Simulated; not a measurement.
**Pnma (COD entry) SnSO4, displaced supercell (96 atoms) in motion**

Aim: follow Pnma (COD entry) SnSO4, displaced supercell (96 atoms) for a short time with forces from DFT, then look at structure and electrons in the last frame.

Program: an electronic-structure code. Level of theory: Kohn-Sham DFT, PBE, PAW (set soft_2), plane waves. Results are calculated unless marked as measured.

## (1) Set-up

The cell holds 96 atoms: 16 Sn, 16 S and 64 O. Cell: a = 8.799 Å, b = 10.638 Å, c = 14.230 Å, α = 90.0°, β = 90.0°, γ = 90.0°. It derives from SnSO4 (Pnma, COD entry), repeated 1×2×2. Pnma (COD entry) SnSO4 (cell 8.799, 5.319, 7.115, 90, 90, 90), 1 x 2 x 2 conventional cells; every coordinate displaced by a Gaussian of 0.02 Å.

Limits known from the start: Only the Γ point is sampled, in a cell whose shortest periodic width is 9 Å.

## (2) Single point at the start

The forces at the start show how far the geometry lies from a minimum of this functional.

The input, input.yaml:

```yaml
crystal:
  lattice:
    - [8.799, 0.0, 0.0]
    - [0.0, 10.638, 0.0]
    - [0.0, 0.0, 14.23]
  atoms:
    - { symbol: Sn, position: [0.2079, 0.12513, 0.11014] }
    - { symbol: Sn, position: [0.29312, 0.37618, 0.36109] }
    - { symbol: Sn, position: [0.79318, 0.37193, 0.39021] }
    - { symbol: Sn, position: [0.70755, 0.12425, 0.14226] }
    - { symbol: S, position: [0.06547, 0.12305, 0.35047] }
    - { symbol: S, position: [0.43275, 0.37384, 0.0966] }
    - { symbol: S, position: [0.93046, 0.37603, 0.15302] }
    - { symbol: S, position: [0.56901, 0.12143, 0.4015] }
    - { symbol: O, position: [0.91525, 0.12195, 0.29802] }
    - { symbol: O, position: [0.58266, 0.37505, 0.04693] }
    - { symbol: O, position: [0.07947, 0.37536, 0.20111] }
    - { symbol: O, position: [0.41432, 0.12343, 0.4518] }
    - { symbol: O, position: [0.19168, 0.12516, 0.27658] }
    - { symbol: O, position: [0.30816, 0.37472, 0.02579] }
    - { symbol: O, position: [0.80513, 0.37357, 0.22256] }
    - { symbol: O, position: [0.69181, 0.12543, 0.4751] }
    - { symbol: O, position: [0.08802, 0.00817, 0.40923] }
    - { symbol: O, position: [0.41627, 0.49053, 0.16083] }
    - { symbol: O, position: [0.91222, 0.25939, 0.09132] }
    - { symbol: O, position: [0.5867, 0.23775, 0.34172] }
    - { symbol: O, position: [0.91054, 0.4886, 0.09223] }
    - { symbol: O, position: [0.59013, 0.01213, 0.34111] }
    - { symbol: O, position: [0.08873, 0.23804, 0.41067] }
    - { symbol: O, position: [0.41307, 0.25994, 0.15907] }
    - { symbol: Sn, position: [0.21071, 0.12343, 0.61061] }
    - { symbol: Sn, position: [0.29146, 0.37426, 0.86085] }
    - { symbol: Sn, position: [0.7938, 0.37508, 0.88744] }
    - { symbol: Sn, position: [0.70955, 0.12076, 0.64068] }
    - { symbol: S, position: [0.06937, 0.12634, 0.84909] }
    - { symbol: S, position: [0.43141, 0.37232, 0.59979] }
    - { symbol: S, position: [0.9336, 0.37965, 0.65354] }
    - { symbol: S, position: [0.57365, 0.12531, 0.90165] }
    - { symbol: O, position: [0.91734, 0.12717, 0.80021] }
    - { symbol: O, position: [0.58086, 0.37248, 0.54814] }
    - { symbol: O, position: [0.08027, 0.37514, 0.70141] }
    - { symbol: O, position: [0.4146, 0.12705, 0.95092] }
    - { symbol: O, position: [0.19111, 0.12992, 0.77485] }
    - { symbol: O, position: [0.31009, 0.3757, 0.52415] }
    - { symbol: O, position: [0.8045, 0.37312, 0.72617] }
    - { symbol: O, position: [0.69278, 0.12423, 0.97759] }
    - { symbol: O, position: [0.08777, 0.01281, 0.90981] }
    - { symbol: O, position: [0.41258, 0.49285, 0.66094] }
    - { symbol: O, position: [0.90769, 0.25894, 0.58935] }
    - { symbol: O, position: [0.59188, 0.23932, 0.84147] }
    - { symbol: O, position: [0.91547, 0.49036, 0.59148] }
    - { symbol: O, position: [0.58706, 0.01222, 0.84129] }
    - { symbol: O, position: [0.0905, 0.23806, 0.91084] }
    - { symbol: O, position: [0.41713, 0.25949, 0.65746] }
    - { symbol: Sn, position: [0.20606, 0.6254, 0.11074] }
    - { symbol: Sn, position: [0.29283, 0.87657, 0.36175] }
    - { symbol: Sn, position: [0.7933, 0.87632, 0.3874] }
    - { symbol: Sn, position: [0.70575, 0.62473, 0.14298] }
    - { symbol: S, position: [0.0702, 0.62431, 0.34612] }
    - { symbol: S, position: [0.42727, 0.87849, 0.0955] }
    - { symbol: S, position: [0.93235, 0.8761, 0.15183] }
    - { symbol: S, position: [0.57249, 0.62316, 0.40374] }
    - { symbol: O, position: [0.9153, 0.62378, 0.29608] }
    - { symbol: O, position: [0.58325, 0.87484, 0.04885] }
    - { symbol: O, position: [0.08326, 0.87521, 0.20004] }
    - { symbol: O, position: [0.41763, 0.62432, 0.45101] }
    - { symbol: O, position: [0.19611, 0.62813, 0.27235] }
    - { symbol: O, position: [0.30693, 0.87441, 0.02713] }
    - { symbol: O, position: [0.8026, 0.8736, 0.22378] }
    - { symbol: O, position: [0.69423, 0.62853, 0.47575] }
    - { symbol: O, position: [0.09244, 0.50839, 0.40858] }
    - { symbol: O, position: [0.40939, 0.98796, 0.1585] }
    - { symbol: O, position: [0.91278, 0.75976, 0.09066] }
    - { symbol: O, position: [0.58841, 0.7405, 0.33976] }
    - { symbol: O, position: [0.91222, 0.98965, 0.08714] }
    - { symbol: O, position: [0.5878, 0.50846, 0.34099] }
    - { symbol: O, position: [0.08777, 0.73874, 0.40876] }
    - { symbol: O, position: [0.41184, 0.75947, 0.1607] }
    - { symbol: Sn, position: [0.20817, 0.62753, 0.61044] }
    - { symbol: Sn, position: [0.29398, 0.87486, 0.86104] }
    - { symbol: Sn, position: [0.79178, 0.87264, 0.88929] }
    - { symbol: Sn, position: [0.70997, 0.62546, 0.63752] }
    - { symbol: S, position: [0.06909, 0.62257, 0.84603] }
    - { symbol: S, position: [0.4333, 0.87237, 0.59653] }
    [... 12 atom lines left out ...]
    - { symbol: O, position: [0.91762, 0.75886, 0.59057] }
    - { symbol: O, position: [0.58611, 0.73898, 0.84185] }
    - { symbol: O, position: [0.91109, 0.98755, 0.591] }
    - { symbol: O, position: [0.58705, 0.511, 0.8418] }
    - { symbol: O, position: [0.08834, 0.74126, 0.90795] }
    - { symbol: O, position: [0.41009, 0.76468, 0.66064] }
kpoints:
  mp_grid: { grid: [1, 1, 1] }
hamiltonian:
  xc: pbe
scf:
  occupations: { method: fermi_dirac, width: 0.05 }
output:
  forces: true
  stress: true
```

Started as:

```sh
$ dft run input.yaml --threads 4 --pin off --max-ram 8192MiB --backend cpu --events-out ev --progress --plain --runs-dir out
```

Numbers of over 12 decimals in the logs are rounded to 6 here.

What it wrote:

```text
Engine: dft, aarch64-unknown-linux-gnu
Pseudopotentials: kind: paw
Pseudopotential: Sn, paw, valence charge 14, recommended cutoff 420 eV (normal), Sn.paw
Pseudopotential: S, paw, valence charge 6, recommended cutoff 420 eV (normal), S.paw
Pseudopotential: O, paw, valence charge 6, recommended cutoff 420 eV (normal), O.paw
[... 5 lines on functional and potentials left out ...]
Crystal: 96 atoms, lattice volume = 1331.982 Å³
Basis set: ecut = 420 eV, 25989 PW (Γ), exchange–correlation on 120×144×192 points (8 copies of the dense FFT grid, shifted against one another)
Bands: 448, of which v1, the nominal top of the filled ones, is band 352 counted from 1 (351 counted from 0)
Symmetry: 1 space group operations
Space group: P1 (ITA 1), of the structure as read, at distance tolerance 1.1e-4 Å
k-points: 1
[... 7 lines on functional and potentials left out ...]
Initial density: superposition of atomic densities (neutral atoms: chi_scale 0, normalization atom), corrected by the library's trained network
Initial wavefunctions: pseudopotential atomic-orbital guess
Functional: x = pbe(κ = 0.804, μ = 0.219515), c = pbe(β = 0.066725)
SCF iter   1: F=—  HF=-147103.607914 eV  |F-HF|=—  |Δ(HF+E_count)|=         —  Δρ=2.89e-3  dr2=1.35e-1  ethr=1.77e-3  ⟨swp⟩=5.0  Hψ=1962  notcnv=0  defer=52
preconditioner: auto → Resta (q_TF=auto, 2.453 Å⁻¹)  ε∞=3.5  [insulator: Δε(μ)=3.789 eV  Ē_g=17.226 eV  σ=0.050 eV  W_gap=1.00  n_scr=336 (ndim 8)  ℏωp=27.0 eV  f_vac=0.037  D(μ)=0.00/eV (n_scr^D=0)  ε∞_Penn≈3.5]
SCF iter   2: F=—  HF=-147103.516312 eV  |F-HF|=—  |Δ(HF+E_count)|=   9.16e-2  Δρ=1.36e-3  dr2=1.85e-2  ethr=1.92e-5  ⟨swp⟩=2.0  Hψ=772  notcnv=0  defer=52
SCF iter   3: F=—  HF=-147103.562525 eV  |F-HF|=—  |Δ(HF+E_count)|=   4.62e-2  Δρ=5.91e-4  dr2=5.03e-3  ethr=2.62e-6  ⟨swp⟩=3.0  Hψ=567  notcnv=0  defer=12
automatic band count: iteration 3 solves 408 bands in place of 448: the levels show a gap, and the empty bands left out lie too high to hold charge; the band table lists the bands solved (type scf.n_extra_bands for more)
SCF iter   4: F=—  HF=-147103.569681 eV  |F-HF|=—  |Δ(HF+E_count)|=   7.16e-3  Δρ=2.21e-4  dr2=5.93e-4  ethr=7.14e-7  ⟨swp⟩=2.0  Hψ=567  notcnv=0  defer=12
SCF iter   5: F=—  HF=-147103.569749 eV  |F-HF|=—  |Δ(HF+E_count)|=   6.80e-5  Δρ=9.51e-5  dr2=1.08e-4  ethr=8.43e-8  ⟨swp⟩=3.0  Hψ=697  notcnv=0  defer=12
SCF iter   6: F=—  HF=-147103.569846 eV  |F-HF|=—  |Δ(HF+E_count)|=   9.77e-5  Δρ=2.93e-5  dr2=9.45e-6  ethr=1.53e-8  ⟨swp⟩=2.0  Hψ=614  notcnv=0  defer=12
SCF iter   7: F=—  HF=-147103.570468 eV  |F-HF|=—  |Δ(HF+E_count)|=   6.21e-4  Δρ=1.10e-5  dr2=1.28e-6  ethr=1.34e-9  ⟨swp⟩=2.0  Hψ=711  notcnv=0  defer=12
SCF iter   8: F=—  HF=-147103.570468 eV  |F-HF|=—  |Δ(HF+E_count)|=   6.48e-7  Δρ=5.97e-6  dr2=3.67e-7  ethr=1.82e-10  ⟨swp⟩=2.0  Hψ=710  notcnv=0  defer=12
SCF iter   9: F=-147103.570468 eV  HF=-147103.570468 eV  |F-HF|=1.63e-8  |Δ(HF+E_count)|=   1.03e-7  Δρ=1.31e-6  dr2=1.99e-8  ethr=1.42e-11  ⟨swp⟩=2.0  Hψ=1368  notcnv=0
SCF 1 converged in 9 iterations: F = -147103.570468 eV  dr2 = 1.99e-8
  greatest PAW one-centre occupation: 0.993 electrons in one spin orbital (limit 2), on the Sn atom at site 49 (counted from 0), in its partial waves of l = 2
SCF converged after 9 iterations
Free energy (F): -147103.570468 eV
Harris-Foulkes:  -147103.570468 eV  (|F-HF|=1.63e-8)
Internal energy: -147103.570468 eV  (E = F + TS)
E sigma→0 (E₀):  -147103.570468 eV
Fermi energy:    7.329759 eV
--- Per-component energies (eV) ---
  E_band       = -3518.004045
  E_kinetic    = 16080.960060
  E_local      = -42819.488025  (includes V_loc(G=0)·N_el)
  E_nonlocal   = 2953.854131
  E_hartree    = 18593.364111
  E_xc         = -12428.149013
  E_vxc        = -8994.434721  (∫ρ·V_xc dr)
  E_paw        = -85828.556063  (= ΣΔE_a)
  E_vpaw       = -7925.784283  (= ΣTr[D̂ρ^β])
  E_aug_tail   = 0.155720  (compensation charges beyond the density's cutoff)
  E_ewald      = -43655.711390
  E_smearing   = -0.000000  (= −TS)
  E_closure    = 0.000000  (closes the sum)
  Σ components = -147103.570468   (vs F -147103.570468, Δ=0.00e0)
--- Forces (eV/Å), atoms counted from 1 ---
  atom   1  Sn     0.11971583     0.25550322     0.34447426
  atom   2  Sn    -0.03496817    -0.19801870     0.14050325
  atom   3  Sn    -0.39406442    -0.20742159    -0.38419965
  atom   4  Sn     0.43605453     0.14503868    -0.48313818
  atom   5  S      0.09843083     0.71252690    -2.40060160
  atom   6  S      1.17212423     0.98856678     0.50854684
  atom   7  S      0.71945786    -1.21351211    -0.50398751
  atom   8  S     -2.05835595     2.44929435     2.64093060
  atom   9  O      1.04684528     0.03409869     1.69138124
  atom  10  O     -0.70234292    -0.09734293     1.05224640
  atom  11  O      0.07640865     0.07960326    -0.43926520
  atom  12  O      1.75071853    -0.34720840    -1.63501089
  atom  13  O     -0.05459162    -0.12819503     0.35287335
  atom  14  O     -0.91436188     0.07054334    -0.33495717
[...]
atom  95  O     -0.09818267    -1.11680462    -0.92586150
  atom  96  O      0.02397925    -1.20472555     0.00074064
  max |Σ_I F_I| component: 4.92e-5 eV/Å
--- Stress (GPa, compression-positive) ---
       -0.426560      -0.170751       0.745724
       -0.170751       0.781208      -0.395206
        0.745725      -0.395206      -1.896229
  P = ⅓ Tr σ = -0.5139 GPa (-5.139 kbar)
```

The job ended after 17 s (4 threads of Arm Neoverse V2, shared host; peak memory 1.8 GiB).

Read from the output:

```
free energy            : -147103.5705 eV
free energy per atom   : -1532.3289 eV/atom
SCF cycles             : 9
pressure               : -0.5139 GPa
r.m.s. force component : 0.9535 eV/Å
longest force          : 5.388 eV/Å
Fermi energy           : 7.33 eV
```

The r.m.s. force component of 0.95 eV/Å and the pressure of -0.51 GPa set the starting point.

Length of the force by element:

```
element  coordination  atoms  mean length of the force (eV/Å)  spread  least   most
      O           all     64                             1.17   0.664  0.246   3.30
      S           all     16                             2.71    1.26  0.475   5.39
     Sn           all     16                            0.430   0.161  0.128  0.667
```

(Continued in part 2 of 3.)

[Logs are printed without paths, hosts, clocks, repeated set-up lines and the standing remarks that a program may print on its own settings, such as how far it seeks lower states.]

[Hosts, paths, dates, database ids (printed as entryN), source tags and the programs' standing remarks are cut or masked in the printed files.]
